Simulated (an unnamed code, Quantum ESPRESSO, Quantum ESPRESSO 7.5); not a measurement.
## Mg(0001), 4 layers against a metal electrode

Aim: potential against charge for Mg(0001), 4 layers facing a metal electrode, and the capacitance that follows.

Method: plane-wave DFT, PBE, GBRV ultrasoft pseudopotentials (geometry by the unnamed code with PAW datasets; geometry under PBE), in Quantum ESPRESSO 7.5.

The experiments to compare with:

“Anisotropic work function of elemental crystals” (2019, arxiv:1902.07811) quotes from earlier work for Mg (polycrystalline sample, no single face): work function, loosely compared (polycrystalline sample, no single face) 3.66 eV.

**1. The structure**

The cell holds 4 atoms: 4 Mg. Cell: a = 3.210 Å, b = 3.210 Å, c = 22.820 Å, α = 90.0°, β = 90.0°, γ = 60.0°. It derives from Mg. Vacuum lies along c.

**2. Geometry from the unnamed code**

The geometry comes first, from a plane-wave PAW code, so that the later runs on this slab share one structure.

The input, input.yaml:

```yaml
crystal:
  lattice:
    - [3.21, 0.0, 0.0]
    - [1.605, 2.7799415461, 0.0]
    - [0.0, 0.0, 22.81956]
  atoms:
    - { symbol: Mg, position: [0.6666666667, 0.6666666667, 0.3286654081] }
    - { symbol: Mg, position: [0.0, 0.0, 0.4428884694] }
    - { symbol: Mg, position: [0.6666666667, 0.6666666667, 0.5571115306] }
    - { symbol: Mg, position: [0.0, 0.0, 0.6713345919] }
kpoints:
  mp_grid: { grid: [12, 12, 1] }
hamiltonian:
  xc: pbe
scf:
  occupations: { method: fermi_dirac, width: 0.1 }
  convergence: { dr2_threshold: 1.0e-08 }
efield:
  axis: 3
  dipole_correction: true
  ramp_position: 0.97
  ramp_width: 0.04
relax:
  f_tol: 0.01
  constraints: [{ sites: [0, 1] }]
output:
  write_potential: true
  write_density: true
  volumetric_format: npy
```

On the command line:

```sh
> dft run input.yaml --threads 8 --pin off --max-ram 16384MiB --backend cpu --events-out ev --progress --plain --runs-dir out
```

Numbers of over 12 decimals in the logs are rounded to 6 here.

Output:

```text
Engine: dft, aarch64-unknown-linux-gnu
Pseudopotentials: kind: paw
Pseudopotential: Mg, paw, valence charge 10, recommended cutoff 420 eV (normal), Mg.paw
Functional definition: PBE
  parameter kappa = 0.804
  parameter beta = 0.066725
  exchange = pbe_x(kappa = kappa, mu = beta*pi^2/3)
  correlation = pbe_c(beta = beta)
Crystal: 4 atoms, lattice volume = 203.633 Å³
Basis set: ecut = 420 eV, 4085 PW (Γ), exchange–correlation on 48×48×320 points (8 copies of the dense FFT grid, shifted against one another)
Bands: 24, of which v1, the nominal top of the filled ones, is band 20 counted from 1 (19 counted from 0)
Symmetry: 6 space group operations
k-points: 19 of 144 (time reversal used)
Non-local potential: Mg, projectors of the file, l = 0: 3, l = 1: 2, l = 2: 1
PAW form: soft (Blöchl's): semilocal exchange-correlation on the pseudo side does not see the compensation charge
PAW one-centre angular grid: Mg, 110 points (default); XC on 64 Gauss nodes
Initial density: superposition of atomic densities (neutral atoms: chi_scale 0, normalization atom), corrected by the library's trained network
Initial wavefunctions: pseudopotential atomic-orbital guess
Functional: x = pbe(κ = 0.804, μ = 0.219515), c = pbe(β = 0.066725)
SCF iter   1: F=—  HF=-7694.613987 eV  |F-HF|=—  |Δ(HF+E_count)|=         —  Δρ=8.01e-4  dr2=6.54e-3  ethr=1.77e-3  p=-0.001 e·Å  D=-9.54e-4 V/Å  ΔV_dip=0.02 eV  dr2_dipole=2.04e-4  V_vac-E_F(+/−)=3.81/3.79 eV  ⟨swp⟩=7.4  Hψ=2275  notcnv=0
efield: sawtooth ramp at fractional position 0.9700 (set: `efield.ramp_position`, or a place that a band, a saddle search or an elastic batch's reference lends), width 0.0400; the density the first Hamiltonian is built on has a dipole p = -0.001 e·Å; the dipole correction subtracts the counter field D = -9.54e-4 V/Å, which shifts the + side's vacuum level by +0.02 eV against the − side's; the planar-averaged density in the ramp window peaks in size at 5.1e-5 e/Å³
preconditioner: auto → LDOS  [metal: Δε(μ)=0.163 eV  Ē_g=4.553 eV  σ=0.100 eV  W_gap=0.39  n_scr=14 (ndim 8)  ℏωp=7.4 eV  f_vac=0.480  D(μ)=2.23/eV (n_scr^D=10)  β→1.0]
SCF iter   2: F=—  HF=-7694.613886 eV  |F-HF|=—  |Δ(HF+E_count)|=   1.01e-4  Δρ=2.78e-4  dr2=3.02e-4  ethr=1.63e-5  p=-0.000 e·Å  D=-6.64e-5 V/Å  ΔV_dip=0.00 eV  dr2_dipole=1.82e-6  V_vac-E_F(+/−)=3.81/3.81 eV  ⟨swp⟩=2.0  Hψ=701  notcnv=0
SCF iter   3: F=—  HF=-7694.613932 eV  |F-HF|=—  |Δ(HF+E_count)|=   4.58e-5  Δρ=8.95e-5  dr2=3.14e-5  ethr=7.54e-7  p=-0.000 e·Å  D=-1.69e-5 V/Å  ΔV_dip=0.00 eV  dr2_dipole=1.14e-7  V_vac-E_F(+/−)=3.80/3.80 eV  ⟨swp⟩=2.6  Hψ=705  notcnv=0
SCF iter   4: F=—  HF=-7694.613951 eV  |F-HF|=—  |Δ(HF+E_count)|=   1.96e-5  Δρ=2.71e-5  dr2=4.07e-6  ethr=7.85e-8  p=-0.000 e·Å  D=-2.05e-5 V/Å  ΔV_dip=0.00 eV  dr2_dipole=8.67e-8  V_vac-E_F(+/−)=3.79/3.79 eV  ⟨swp⟩=2.9  Hψ=875  notcnv=0
SCF iter   5: F=—  HF=-7694.613933 eV  |F-HF|=—  |Δ(HF+E_count)|=   1.85e-5  Δρ=7.05e-6  dr2=4.57e-7  ethr=1.02e-8  p=-0.000 e·Å  D=-3.94e-6 V/Å  ΔV_dip=0.00 eV  dr2_dipole=7.33e-9  V_vac-E_F(+/−)=3.79/3.79 eV  ⟨swp⟩=1.7  Hψ=492  notcnv=0
SCF iter   6: F=—  HF=-7694.613933 eV  |F-HF|=—  |Δ(HF+E_count)|=   3.64e-7  Δρ=2.57e-6  dr2=4.70e-8  ethr=1.14e-9  p=0.000 e·Å  D=2.17e-6 V/Å  ΔV_dip=-0.00 eV  dr2_dipole=1.66e-10  V_vac-E_F(+/−)=3.79/3.79 eV  ⟨swp⟩=2.7  Hψ=770  notcnv=0
SCF iter   7: F=-7694.613933 eV  HF=-7694.613933 eV  |F-HF|=1.00e-9  |Δ(HF+E_count)|=   2.69e-9  Δρ=2.71e-7  dr2=5.73e-10  ethr=2.50e-11  p=0.000 e·Å  D=3.41e-6 V/Å  ΔV_dip=-0.00 eV  dr2_dipole=1.79e-12  V_vac-E_F(+/−)=3.79/3.79 eV  ⟨swp⟩=8.5  Hψ=2667  notcnv=0
SCF 1 converged in 7 iterations: F = -7694.613933 eV  dr2 = 5.73e-10
  greatest PAW one-centre occupation: 1.000 electrons in one spin orbital (limit 2), on the Mg atom at site 1 (counted from 0), in its partial waves of l = 0
relax step   1: F+E_penalty+E_count = -7694.61393327 eV  Δ(F+E_penalty+E_count) = +0.000e0 eV  max|allowed force component| = 4.415e-2 eV/Å  Δτ_max = 0.0000 Å  (7 SCF iters, accepted)
Initial density: handed on by an earlier stage of this run
Initial wavefunctions: those handed on with the density
iter 1 solved again at ethr=7.17e-6 eV; its pass at ethr=3.10e-3 eV (dr2=2.87e-3 eV) is discarded
SCF iter   1: F=—  HF=-7694.614724 eV  |F-HF|=—  |Δ(HF+E_count)|=         —  Δρ=2.33e-4  dr2=9.78e-4  ethr=7.17e-6  p=0.000 e·Å  D=3.63e-6 V/Å  ΔV_dip=-0.00 eV  dr2_dipole=5.85e-5  V_vac-E_F(+/−)=3.79/3.79 eV  ⟨swp⟩=2.3  Hψ=1580  notcnv=0
efield: sawtooth ramp at fractional position 0.9700 (set: `efield.ramp_position`, or a place that a band, a saddle search or an elastic batch's reference lends), width 0.0400; the density the first Hamiltonian is built on has a dipole p = 0.000 e·Å; the dipole correction subtracts the counter field D = 3.63e-6 V/Å, which shifts the + side's vacuum level by -0.00 eV against the − side's; the planar-averaged density in the ramp window peaks in size at 2.2e-6 e/Å³
preconditioner: auto → LDOS  [metal: Δε(μ)=0.173 eV  Ē_g=4.540 eV  σ=0.100 eV  W_gap=0.41  n_scr=14 (ndim 8)  ℏωp=7.4 eV  f_vac=0.475  D(μ)=2.24/eV (n_scr^D=10)  β→1.0]
SCF iter   2: F=—  HF=-7694.614665 eV  |F-HF|=—  |Δ(HF+E_count)|=   5.87e-5  Δρ=7.86e-5  dr2=3.69e-5  ethr=2.45e-6  p=-0.000 e·Å  D=-7.55e-5 V/Å  ΔV_dip=0.00 eV  dr2_dipole=1.60e-6  V_vac-E_F(+/−)=3.79/3.79 eV  ⟨swp⟩=2.0  Hψ=501  notcnv=0
SCF iter   3: F=—  HF=-7694.614690 eV  |F-HF|=—  |Δ(HF+E_count)|=   2.43e-5  Δρ=2.22e-5  dr2=4.07e-6  ethr=9.22e-8  p=0.000 e·Å  D=1.14e-4 V/Å  ΔV_dip=-0.00 eV  dr2_dipole=1.13e-9  V_vac-E_F(+/−)=3.79/3.79 eV  ⟨swp⟩=2.0  Hψ=778  notcnv=0
SCF iter   4: F=—  HF=-7694.614669 eV  |F-HF|=—  |Δ(HF+E_count)|=   2.05e-5  Δρ=6.12e-6  dr2=4.15e-7  ethr=1.02e-8  p=0.000 e·Å  D=1.30e-4 V/Å  ΔV_dip=-0.00 eV  dr2_dipole=1.97e-8  V_vac-E_F(+/−)=3.79/3.79 eV  ⟨swp⟩=2.0  Hψ=518  notcnv=0
SCF iter   5: F=-7694.614669 eV  HF=-7694.614669 eV  |F-HF|=2.96e-9  |Δ(HF+E_count)|=   1.60e-8  Δρ=1.54e-6  dr2=8.61e-9  ethr=2.50e-11  p=0.000 e·Å  D=1.52e-4 V/Å  ΔV_dip=-0.00 eV  dr2_dipole=1.26e-9  V_vac-E_F(+/−)=3.79/3.79 eV  ⟨swp⟩=7.9  Hψ=2953  notcnv=0
SCF 2 converged in 5 iterations: F = -7694.614669 eV  dr2 = 8.61e-9
relax step   2: F+E_penalty+E_count = -7694.61466923 eV  Δ(F+E_penalty+E_count) = -7.360e-4 eV  max|allowed force component| = 1.544e-2 eV/Å  Δτ_max = 0.0287 Å  (5 SCF iters, accepted)
SCF iter   1: F=—  HF=-7694.614792 eV  |F-HF|=—  |Δ(HF+E_count)|=         —  Δρ=1.38e-4  dr2=5.34e-4  ethr=8.09e-6  p=0.000 e·Å  D=1.52e-4 V/Å  ΔV_dip=-0.00 eV  dr2_dipole=1.53e-4  V_vac-E_F(+/−)=3.79/3.79 eV  ⟨swp⟩=3.7  Hψ=1031  notcnv=0
efield: sawtooth ramp at fractional position 0.9700 (set: `efield.ramp_position`, or a place that a band, a saddle search or an elastic batch's reference lends), width 0.0400; the density the first Hamiltonian is built on has a dipole p = 0.000 e·Å; the dipole correction subtracts the counter field D = 1.52e-4 V/Å, which shifts the + side's vacuum level by -0.00 eV against the − side's; the planar-averaged density in the ramp window peaks in size at 2.3e-6 e/Å³
preconditioner: auto → LDOS  [metal: Δε(μ)=0.181 eV  Ē_g=4.537 eV  σ=0.100 eV  W_gap=0.42  n_scr=14 (ndim 8)  ℏωp=7.4 eV  f_vac=0.474  D(μ)=2.23/eV (n_scr^D=10)  β→1.0]
SCF iter   2: F=—  HF=-7694.614789 eV  |F-HF|=—  |Δ(HF+E_count)|=   2.98e-6  Δρ=5.44e-5  dr2=1.45e-4  ethr=1.34e-6  p=0.000 e·Å  D=3.74e-4 V/Å  ΔV_dip=-0.01 eV  dr2_dipole=7.80e-5  V_vac-E_F(+/−)=3.79/3.79 eV  ⟨swp⟩=1.2  Hψ=613  notcnv=0
SCF iter   3: F=—  HF=-7694.614788 eV  |F-HF|=—  |Δ(HF+E_count)|=   1.31e-6  Δρ=1.82e-5  dr2=1.27e-5  ethr=3.63e-7  p=0.000 e·Å  D=2.94e-4 V/Å  ΔV_dip=-0.01 eV  dr2_dipole=7.60e-6  V_vac-E_F(+/−)=3.79/3.79 eV  ⟨swp⟩=1.1  Hψ=461  notcnv=0
SCF iter   4: F=—  HF=-7694.614797 eV  |F-HF|=—  |Δ(HF+E_count)|=   8.84e-6  Δρ=3.96e-6  dr2=4.70e-7  ethr=3.18e-8  p=0.000 e·Å  D=2.23e-4 V/Å  ΔV_dip=-0.01 eV  dr2_dipole=3.64e-7  V_vac-E_F(+/−)=3.79/3.79 eV  ⟨swp⟩=1.9  Hψ=514  notcnv=0
SCF iter   5: F=—  HF=-7694.614778 eV  |F-HF|=—  |Δ(HF+E_count)|=   1.86e-5  Δρ=9.79e-7  dr2=9.37e-8  ethr=1.17e-9  p=0.000 e·Å  D=2.42e-4 V/Å  ΔV_dip=-0.01 eV  dr2_dipole=6.87e-8  V_vac-E_F(+/−)=3.79/3.79 eV  ⟨swp⟩=1.9  Hψ=495  notcnv=0
SCF iter   6: F=-7694.614778 eV  HF=-7694.614778 eV  |F-HF|=2.55e-9  |Δ(HF+E_count)|=   2.59e-9  Δρ=2.74e-7  dr2=1.79e-9  ethr=2.50e-11  p=0.000 e·Å  D=2.52e-4 V/Å  ΔV_dip=-0.01 eV  dr2_dipole=1.31e-9  V_vac-E_F(+/−)=3.79/3.79 eV  ⟨swp⟩=6.9  Hψ=2643  notcnv=0
SCF 3 converged in 6 iterations: F = -7694.614778 eV  dr2 = 1.79e-9
relax step   3: F+E_penalty+E_count = -7694.61477797 eV  Δ(F+E_penalty+E_count) = -1.087e-4 eV  max|allowed force component| = 7.076e-4 eV/Å  Δτ_max = 0.0164 Å  (6 SCF iters, accepted)
NSCF: frozen V_eff on 19 k-points
the band table was solved once a step of the walk had ended and its energy, with any forces and stress, was formed, with the checks that follow a solve (2370 applications of the Hamiltonian). They found nothing against the state; the energy, forces and stress were not computed again (output.eigenvalues in the input reference)
WARN: The output density's exchange-correlation potential varies sharply where the density is thin. Do not read a vacuum level from v_tot or v_xc, or from such a field of the output density. On a cell that repeats whose density bears no net charge and no dipole along the vacuum's axis use v_es (v_loc + v_h of the components); under efield.dipole_correction with no amplitude use v_es + v_field, which holds any externa [...]
SCF converged after 6 iterations
Free energy (F): -7694.614778 eV
Harris-Foulkes:  -7694.614778 eV  (|F-HF|=2.55e-9)
Internal energy: -7694.543694 eV  (E = F + TS)
E sigma→0 (E₀):  -7694.579236 eV
Entropy (-TS):   -0.071084 eV (-17.771 meV/atom)
Fermi energy:    0.533144 eV
Dipole field:    D = 0.000300 V/Å  (p = 0.000337 e·Å, saw-weighted, corrected)
Work function:   Φ+ = 3.7849 eV   Φ− = 3.7917 eV
Levels:          The Fermi level and band energies are counted from a zero that moves with the ramp; work functions are not
--- Per-component energies (eV) ---
  E_band       = -1635.016635
  E_kinetic    = 297.460317
  E_local      = -25305.773158  (includes V_loc(G=0)·N_el)
  E_nonlocal   = 383.077806
  E_hartree    = 11624.573820
  E_xc         = -112.068557
  E_vxc        = -144.492326  (∫ρ·V_xc dr)
  E_paw        = -1170.712359  (= ΣΔE_a)
  E_vpaw       = -114.431925  (= ΣTr[D̂ρ^β])
  E_aug_tail   = -0.000015  (compensation charges beyond the density's cutoff)
  E_efield     = 0.000000  (sawtooth field / dipole correction)
  E_vefield    = -0.002898  (∫n·V_field dr)
  E_ewald      = 6588.898451
  E_smearing   = -0.071084  (= −TS)
  E_closure    = 0.000000  (closes the sum)
  Σ components = -7694.614778   (vs F -7694.614778, Δ=0.00e0)
--- Forces (eV/Å), atoms counted from 1 ---
  atom   1  Mg     0.00000000    -0.00000000    -0.04318350
  atom   2  Mg     0.00000000     0.00000000     0.04332941
  atom   3  Mg     0.00000000    -0.00000000    -0.00070765
  atom   4  Mg    -0.00000000     0.00000000     0.00055829
  max |Σ_I F_I| component: 3.44e-6 eV/Å
--- Band table (eV; the first three rows and the last of 19) ---
  k-point 0: bands = [... 16 lower, -6.0018, -5.2268, -3.9547, -2.2118, -0.4522, 1.7243, 3.3086, 4.3230]
  k-point 1: bands = [... 16 lower, -5.8661, -5.0920, -3.8210, -2.0789, -0.3260, 1.8517, 3.4385, 4.4538]
  k-point 2: bands = [... 16 lower, -5.4604, -4.6889, -3.4215, -1.6819, 0.0527, 2.2294, 3.8237, 4.8422]
  k-point 18: bands = [... 16 lower, 0.2457, 0.2515, 0.2619, 0.9161, 0.9327, 0.9392, 2.0907, 2.6931]
--- Relaxed structure (3 steps of the walk, 3 accepted, 0 SCFs on fresh bases) ---
  F+E_penalty+E_count = -7694.61477797 eV   max|allowed force component| = 7.076e-4 eV/Å
  atoms:
    - { symbol: Mg, position: [0.666667, 0.666667, 0.3286654081] }
    - { symbol: Mg, position: [0.0, 0.0, 0.4428884694] }
    - { symbol: Mg, position: [0.666667, 0.666667, 0.557493] }
    - { symbol: Mg, position: [1.7994911476282993e-18, 0, 0.673309] }
```

The job ended after 2.5 s (8 threads of Arm Neoverse V1, shared host; peak memory 0.57 GiB).

Step by step:

| step | energy less that of the first step (eV) | largest force component (eV/Å) |
| --- | --- | --- |
| 1 | 0.0000 | 0.0442 |
| 2 | -0.0007 | 0.0154 |
| 3 | -0.0008 | 0.0007 |

The atoms that moved most (Å):

| atom | dx | dy | dz | length |
| --- | --- | --- | --- | --- |
| Mg4 | 0.000 | 0.000 | 0.045 | 0.045 |
| Mg3 | 0.000 | 0.000 | 0.009 | 0.009 |

The relaxed structure:

```xyz
4
Lattice="3.2100 0.0000 0.0000 1.6050 2.7799 0.0000 0.0000 0.0000 22.8196" Properties=species:S:1:pos:R:3
Mg    3.2100    1.8533    7.5000
Mg    0.0000    0.0000   10.1065
Mg    3.2100    1.8533   12.7217
Mg    0.0000    0.0000   15.3646
```

 Held were the atoms numbered 1 and 2; the forces quoted are those on the free ones.

Numbers from this step:

- free energy: -7694.6148 eV
- energy at zero smearing: -7694.5792 eV
- smearing term TS: 0.07108 eV
- Fermi energy: 0.5331 eV
- symmetry operations: 6
- work function of the upper face: 3.785 eV
- work function of the lower face: 3.792 eV
- dipole along the normal: 3.37e-4 e·Å

(Part 1 of 5 ends here.)

[Logs are printed without paths, hosts, clocks, repeated set-up lines and the standing remarks that a program may print on its own settings, such as how far it seeks lower states.]

[Hosts, paths, dates, database ids (printed as entryN), source tags and the programs' standing remarks are cut or masked in the printed files.]

[Maps of the electrostatic potential energy from the unnamed code leave out the sawtooth potential of an applied field or a dipole correction, so their vacuum need not be flat; planar profiles and work functions include it.]
